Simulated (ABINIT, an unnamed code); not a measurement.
# ZnWO4 (P2/c): one GW calculation in two programs, part 2 of 3

At matched settings, how closely do two programs agree for ZnWO4 (P2/c)?

ABINIT 10.8.3 and the unnamed code; LDA and many-body steps on it, plane waves. Known limits of the many-body steps: not at the basis limit; d shell near the gap, gap tends to lie low; no spin-orbit coupling; coarse k mesh.

So far. Step 3 (Screening, 4×2×2 mesh, 219 bands, screening to 141.5 eV): Local fields lower ε∞ by 13 %. On a Γ-centred mesh this coarse the value itself is usually too large, while a short band sum pulls it down. Step 4 (ABINIT, norm-conserving, Godby-Needs plasmon pole): The gap on the mesh goes from 2.88 eV to 4.68 eV, a correction of +1.80 eV.

## (6) ABINIT, norm-conserving, contour deformation

This step: G0W0 on LDA, plane waves, norm-conserving pseudopotentials.

File run.abi:

```
acell 3*1.0 Angstrom
rprim 
  4.698600000000 0.000000000000 0.000000000000
  0.000000000000 5.729300000000 0.000000000000
  -0.052988409000 0.000000000000 4.936415614400
ntypat 3
znucl 30 74 8
natom 12
typat 1 1 2 2 3 3 3 3 3 3 3 3
xred 
  0.500000000000 0.684000000000 0.250000000000
  0.500000000000 0.316000000000 0.750000000000
  0.000000000000 0.182580000000 0.250000000000
  0.000000000000 0.817420000000 0.750000000000
  0.216900000000 0.105100000000 0.936300000000
  0.783100000000 0.105100000000 0.563700000000
  0.783100000000 0.894900000000 0.063700000000
  0.216900000000 0.894900000000 0.436300000000
  0.256500000000 0.377700000000 0.399600000000
  0.743500000000 0.377700000000 0.100400000000
  0.743500000000 0.622300000000 0.600400000000
  0.256500000000 0.622300000000 0.899600000000
pp_dirpath "pseudos"
pseudos "Zn.upf, W.upf, O.upf"
ecut 36
ngkpt 4 2 2
nshiftk 1
shiftk 0 0 0
kptopt 1
chksymbreak 0
istwfk *1
occopt 1
irdwfk 1
optdriver 4
nband 219
gwcalctyp 2
ecutsigx 36
symsigma 1
nkptgw 2
kptgw 
  0.0000000000 0.5000000000 0.0000000000
  0.0000000000 0.0000000000 0.0000000000
bdgw 
  57 60
  57 60
ecuteps 5.2
irdscr 1
gwmem 01
indata_prefix "in"
outdata_prefix "out"
tmpdata_prefix "tmp"
```

Started as:

```console
$ OMP_NUM_THREADS=1 mpirun -n 16 abinit run.abi > log
```

The program printed:

```text
.Version 10.8.3 of ABINIT. v10.8.2 released Aug 2026.

 Symmetries : space group P2/c (# 13); Bravais mP (primitive monocl.)
[... echo of the input left out ...]
== DATASET  1 ==================================================================
-   mpi_nproc: 16, omp_nthreads: 1 (-1 if OMP is not activated)

--- !DatasetInfo
iteration_state: {dtset: 1, }
dimensions: {natom: 12, nkpt: 12, mband: 219, nsppol: 1, nspinor: 1, nspden: 1, mpw: 9270, }
cutoff_energies: {ecut:  36.0, pawecutdg:  -1.0, }
electrons: {nelect:   1.16000000E+02, charge:   0.00000000E+00, occopt:   1.00000000E+00, tsmear:   1.00000000E-02, }

 SIGMA: Calculation of the GW corrections

 Based on a program developped by R.W. Godby, V. Olevano, G. Onida, and L. Reining.
 Incorporated in ABINIT by V. Olevano, G.-M. Rignanese, and M. Torrent.
.Using double precision arithmetic ; gwpc =  8

[... cell and pseudopotentials left out ...]
--------------------------------------------------------------------------------

 ==== K-mesh for the wavefunctions ====
 Number of points in the irreducible wedge :    12
[... list of points left out ...]
 Together with  4 symmetry operations and time-reversal symmetry
 yields    16 points in the full Brillouin Zone.

 ==== Q-mesh for screening function ====
 Number of points in the irreducible wedge :    12
[... list of points left out ...]
 Together with  4 symmetry operations and time-reversal symmetry
 yields    16 points in the full Brillouin Zone.

 vcoul_init : cutoff-mode = AUXILIARY_FUNCTION
 q-points for optical limit:   1
     1)      0.000010    0.000020    0.000030
 setmesh: FFT mesh size selected  =    48x   60x   54
          total number of points  =       155520

 Number of electrons calculated from density =  116.0000; Expected =  116.0000
[...]
number of omega for Sigma on real axis              0
 max omega for Sigma on real axis  [eV]           0.00
 zcut for avoiding poles [eV]                     0.10

 EPSILON^-1 parameters (SCR file):
 dimension of the eps^-1 matrix on file            519
 dimension of the eps^-1 matrix used               519
 number of plane-waves for wavefunctions          9239
 number of bands                                   219
 number of q-points in IBZ                          12
 number of frequencies                              24
 number of real frequencies                         16
 number of imag frequencies                          8

 matrix elements of self-energy operator (all in [eV])

 Perturbative Calculation

--- !SelfEnergy_ee
iteration_state: {dtset: 1, }
kpoint     : [   0.000,    0.500,    0.000, ]
spin       : 1
KS_gap     :    2.885
QP_gap     :    4.625
Delta_QP_KS:    1.740
data: !SigmaeeData |
     Band     E0 <VxcDFT>   SigX SigC(E0)      Z dSigC/dE  Sig(E)    E-E0       E
       57   4.742 -19.653 -24.537   4.750   0.725  -0.379 -19.750  -0.097   4.645
       57   0.000   0.000   0.000  -0.000   0.000   0.000  -0.000  -0.000  -0.000
       58   5.227 -21.858 -26.921   4.863   0.742  -0.349 -22.006  -0.148   5.079
[...]
--- !SelfEnergy_ee
iteration_state: {dtset: 1, }
kpoint     : [   0.000,    0.000,    0.000, ]
spin       : 1
KS_gap     :    3.593
QP_gap     :    5.267
Delta_QP_KS:    1.674
data: !SigmaeeData |
     Band     E0 <VxcDFT>   SigX SigC(E0)      Z dSigC/dE  Sig(E)    E-E0       E
[...]
60   9.029 -18.251 -12.596  -3.535   0.765  -0.306 -16.629   1.622  10.651
       60   0.000   0.000   0.000   0.001   0.000   0.000   0.000   0.000   0.000

== END DATASET(S) ==============================================================
================================================================================

 -outvars: echo values of variables after computation  --------
           etotal      0.0000000000E+00
            nband         219
             nkpt          12
          spgroup          13
 [... the other variables as echoed above ...]

 Calculation completed.
```

This step gave:

```yaml
g0w0_gap_on_the_points_computed: 4.625 eV
starting_gap_on_the_mesh: 2.885 eV
k_of_the_valence_top: 0, 0.5, 0
k_of_the_conduction_bottom: 0, 0.5, 0
z_at_the_valence_top: 0.742
z_at_the_conduction_bottom: 0.782
least_direct_g0w0_gap_on_the_computed_points: 4.625 eV
```

Against G0W0 in ABINIT (4×2×2 mesh, 219 bands, screening to 141.5 eV, Godby-Needs plasmon pole), the gap moves by −0.058 eV.

## (7) the unnamed code, norm-conserving, Godby-Needs plasmon pole

This step: unnamed code; G0W0 on LDA, plane waves, norm-conserving pseudopotentials.

Now the one-shot GW correction: screening in the RPA, then the self-energy of the levels asked for.

File input.yaml:

```yaml
crystal:
  lattice:
    - [4.6986, 0.0, 0.0]
    - [0.0, 5.7293, 0.0]
    - [-0.052988409, 0.0, 4.9364156144]
  atoms:
    - { symbol: Zn, position: [0.5, 0.684, 0.25] }
    - { symbol: Zn, position: [0.5, 0.316, 0.75] }
    - { symbol: W, position: [0.0, 0.18258, 0.25] }
    - { symbol: W, position: [0.0, 0.81742, 0.75] }
    - { symbol: O, position: [0.2169, 0.1051, 0.9363] }
    - { symbol: O, position: [0.7831, 0.1051, 0.5637] }
    - { symbol: O, position: [0.7831, 0.8949, 0.0637] }
    - { symbol: O, position: [0.2169, 0.8949, 0.4363] }
    - { symbol: O, position: [0.2565, 0.3777, 0.3996] }
    - { symbol: O, position: [0.7435, 0.3777, 0.1004] }
    - { symbol: O, position: [0.7435, 0.6223, 0.6004] }
    - { symbol: O, position: [0.2565, 0.6223, 0.8996] }
kpoints:
  mp_grid: { grid: [4, 2, 2] }
hamiltonian:
  xc: lda
  pseudopotentials: { kind: nc, accuracy: standard }
scf:
  occupations: { method: fixed }
gw:
  n_empty_bands: 161
  ecut_chi: 141.5
  qp_bands: [v2, c2]
  qp_kpoints: [[0.0, 0.5, 0.0], [0.0, 0.0, 0.0]]
  screening: { model: godby_needs }
  pair_densities: pseudo
  plasmon_pole_fit_frequency: 34.6933
basis:
  ecutwfc: 979.61
```

Started as:

```console
$ dft run input.yaml --threads 16 --pin off --max-ram 29491MiB --backend cpu --events-out ev --progress --plain --runs-dir out
```

The program printed:

```text
Warning: basis.ecutwfc = 979.61 eV is below the records' recommended 1142.878222 eV, and the density's cutoff is lower with it unless basis.ecutrho_ratio is high enough to keep the records' density cutoff: compare with a run at a higher cutoff
Engine: dft, aarch64-unknown-linux-gnu
Pseudopotentials: kind: nc
Pseudopotential: Zn, nc, valence charge 20, recommended cutoff 1142.878222 eV (normal), Zn.nc.paw (PseudoDojo's, or run here from an input of PseudoDojo's; its table is named by hamiltonian.pseudopotentials.accuracy)
Pseudopotential: W, nc, valence charge 14, recommended cutoff 952.398519 eV (normal), W.nc.paw (PseudoDojo's, or run here from an input of PseudoDojo's; its table is named by hamiltonian.pseudopotentials.accuracy)
Pseudopotential: O, nc, valence charge 6, recommended cutoff 1142.878222 eV (normal), O.nc.paw (PseudoDojo's, or run here from an input of PseudoDojo's; its table is named by hamiltonian.pseudopotentials.accuracy)
Functional definition: SPW92
  exchange = slater_x
  correlation = pw_c
Crystal: 12 atoms, lattice volume = 132.887 Å³
Basis set: ecut = 979.61 eV, 9239 PW (Γ)
Bands: 70, of which v1, the nominal top of the filled ones, is band 58 counted from 1 (57 counted from 0)
Symmetry: 4 space group operations
Space group: P2/c (ITA 13), of the structure as read, at distance tolerance 5.1e-5 Å
k-points: 12 of 16
Non-local potential: Zn, projectors of the file, l = 0: 2, l = 1: 2, l = 2: 2
Non-local potential: W, projectors of the file, l = 0: 2, l = 1: 2, l = 2: 2, l = 3: 2
Non-local potential: O, projectors of the file, l = 0: 2, l = 1: 2, l = 2: 1
Initial density: superposition of atomic densities (chi_scale 0.1, normalization cell, long waves kept (reshape's long-wave potential 0.16 eV rms))
Initial wavefunctions: pseudopotential atomic-orbital guess
Functional: x = slater, c = lda
SCF iter   1: F=—  HF=-19117.262234 eV  |F-HF|=—  |Δ(HF+E_count)|=         —  Δρ=1.80e-1  dr2=4.80e1  ethr=3.10e-3  ⟨swp⟩=4.2  Hψ=2955  notcnv=0  defer=117
preconditioner: auto → Resta (q_TF=auto, 2.667 Å⁻¹)  ε∞=5.2  [insulator: Δε(μ)=3.868 eV  Ē_g=14.461 eV  n_scr=38 (ndim 8)  ℏωp=29.5 eV  f_vac=0.008  ε∞_Penn≈5.2]
SCF iter   2: F=—  HF=-19103.800771 eV  |F-HF|=—  |Δ(HF+E_count)|=    1.35e1  Δρ=5.93e-2  dr2=4.28e0  ethr=3.10e-3  ⟨swp⟩=3.9  Hψ=1846  notcnv=0  defer=109
SCF iter   3: F=—  HF=-19102.388023 eV  |F-HF|=—  |Δ(HF+E_count)|=    1.41e0  Δρ=2.51e-2  dr2=6.74e-1  ethr=3.10e-3  ⟨swp⟩=2.6  Hψ=1256  notcnv=0  defer=105
SCF iter   4: F=—  HF=-19102.192403 eV  |F-HF|=—  |Δ(HF+E_count)|=   1.96e-1  Δρ=1.02e-2  dr2=1.20e-1  ethr=5.81e-4  ⟨swp⟩=2.2  Hψ=1489  notcnv=0  defer=117
SCF iter   5: F=—  HF=-19102.158480 eV  |F-HF|=—  |Δ(HF+E_count)|=   3.39e-2  Δρ=4.16e-3  dr2=2.50e-2  ethr=1.03e-4  ⟨swp⟩=2.0  Hψ=1290  notcnv=0  defer=118
SCF iter   6: F=—  HF=-19102.154258 eV  |F-HF|=—  |Δ(HF+E_count)|=   4.22e-3  Δρ=1.63e-3  dr2=2.91e-3  ethr=2.16e-5  ⟨swp⟩=2.2  Hψ=1256  notcnv=0  defer=120
SCF iter   7: F=—  HF=-19102.153926 eV  |F-HF|=—  |Δ(HF+E_count)|=   3.32e-4  Δρ=5.51e-4  dr2=4.19e-4  ethr=2.51e-6  ⟨swp⟩=2.0  Hψ=1331  notcnv=0  defer=120
SCF iter   8: F=—  HF=-19102.153923 eV  |F-HF|=—  |Δ(HF+E_count)|=   3.39e-6  Δρ=1.65e-4  dr2=3.33e-5  ethr=3.62e-7  ⟨swp⟩=2.2  Hψ=1137  notcnv=0  defer=70
SCF iter   9: F=—  HF=-19102.153921 eV  |F-HF|=—  |Δ(HF+E_count)|=   1.96e-6  Δρ=3.93e-5  dr2=1.68e-6  ethr=2.87e-8  ⟨swp⟩=2.1  Hψ=1218  notcnv=0  defer=68
SCF iter  10: F=-19102.153921 eV  HF=-19102.153921 eV  |F-HF|=7.22e-9  |Δ(HF+E_count)|=   2.00e-7  Δρ=6.64e-6  dr2=4.93e-8  ethr=8.62e-11  ⟨swp⟩=12.1  Hψ=4001  notcnv=0
SCF 1 converged in 10 iterations: F = -19102.153921 eV  dr2 = 4.93e-8
NSCF: frozen V_eff on 12 k-points
G₀W₀ screening: q 1/12
[... further progress lines ...]
NSCF: frozen V_eff on 1 k-points
NSCF: frozen V_eff on 1 k-points
SCF converged after 10 iterations
Free energy (F): -19102.153921 eV
Harris-Foulkes:  -19102.153921 eV  (|F-HF|=7.22e-9)
Internal energy: -19102.153921 eV  (E = F + TS)
E sigma→0 (E₀):  -19102.153921 eV
Fermi energy:    9.060882 eV
--- Per-component energies (eV) ---
  E_band       = -1597.839396
  E_kinetic    = 8528.825445
  E_local      = -16693.180415  (includes V_loc(G=0)·N_el)
  E_nonlocal   = -2511.495316
  E_hartree    = 6036.465173
  E_xc         = -2993.258412
  E_vxc        = -2994.926157  (∫ρ·V_xc dr)
  E_ewald      = -11469.510395
  E_smearing   = -0.000000  (= −TS)
  E_closure    = 0.000000  (closes the sum)
  Σ components = -19102.153921   (vs F -19102.153921, Δ=0.00e0)
--- Band table (eV; the first three rows and the last of 12) ---
  k-point 0: bands = [... 54 lower, 8.3771, 8.7126, 8.8025, 8.8163, 12.4056, 12.8620, 12.8881, 12.9015, ... 8 higher]
  k-point 1: bands = [... 54 lower, 8.5544, 8.5544, 8.9493, 8.9493, 12.4485, 12.4485, 12.8892, 12.8892, ... 8 higher]
  k-point 2: bands = [... 54 lower, 8.4284, 8.5643, 8.5734, 9.0609, 11.9440, 12.8678, 13.0070, 13.2117, ... 8 higher]
  k-point 11: bands = [... 54 lower, 8.1991, 8.1991, 8.7333, 8.7333, 12.7186, 12.7186, 12.9656, 12.9656, ... 8 higher]
--- G₀W₀: ω_p = 34.6933 eV, 16 q-points, 161 empty bands' worth ---
  eigenvalues of the whole cell's RPA ε∞ on this k-mesh (on a slab, of 1 + 4πα/V) = 5.0140, 5.0887, 5.7210; static W/v taken at q = 0 is 0.185762
  GN-PPA: 1570940/4161183 pairs with Re ω̃² < 0 across q-mesh
  bands read: the sum over 219 bands ends inside a degenerate multiplet in 4 slots, whose members it reads at an even weight; the widest, k=1: bands 219 to 220 (counted from 1) at 1/2 each
    ik  band        ε_KS         Σx   Σc(E_QP)       V_xc       Z   E_QP_lin       E_QP  E_QP is
     0    57      8.8025   -25.3225     5.1366   -19.9344  0.7776     8.5509     8.5511  root
     0    58      8.8163   -25.8137     5.0069   -20.5554  0.7820     8.5648     8.5649  root
     0    59     12.4056   -12.5438    -3.6200   -17.7311  0.8170    13.9823    13.9729  root
     0    60     12.8620   -12.5978    -4.0010   -18.2498  0.8162    14.5222    14.5129  root
     2    57      8.5734   -24.8807     4.9715   -19.6518  0.7784     8.3157     8.3160  root
     2    58      9.0609   -27.2658     5.1173   -21.8446  0.7843     8.7566     8.7571  root
     2    59     11.9440   -11.8452    -4.0759   -17.4798  0.8235    13.5102    13.5027  root
     2    60     12.8678   -12.5471    -4.0571   -18.3131  0.8160    14.5892    14.5768  root
```

Wall time 45 s (16 threads); peak memory 3.6 GiB; 11 min of CPU time.

This step gave:

```
G0W0 gap on the points computed : 4.746 eV
starting gap on the mesh        : 2.883 eV
Z at the valence top            : 0.7843
Z at the conduction bottom      : 0.8235
k of the valence top            : 0, -0.5, 0
k of the conduction bottom      : 0, -0.5, 0
gap by the linearised equation  : 4.754 eV
```

Against G0W0 in ABINIT (4×2×2 mesh, 219 bands, screening to 141.5 eV, Godby-Needs plasmon pole), the gap moves by +0.063 eV.

(Continued in part 3 of 3.)

[Paths, hosts, dates, memory and timing lines, banners, echoed tables and standing remarks are left out of the program output.]

[Logs are printed without paths, hosts, clocks, repeated set-up lines and the standing remarks that a program may print on its own settings, such as how far it seeks lower states.]

[Runs of the session that timed out or met a known fault of the program may be left out.]

[Hosts, paths, dates, database ids (printed as entryN), source tags and the programs' standing remarks are cut or masked in the printed files.]

[G0W0 gaps are taken among the corrected bands and points alone; a level outside them can change the order at an edge.]

[Where the unnamed code stands beside ABINIT at settings called matched, ABINIT's density can come from a denser mesh and the files from another edition; pairs whose starting gaps differed by over 0.03 eV were left out, so agreement reads better than it is.]
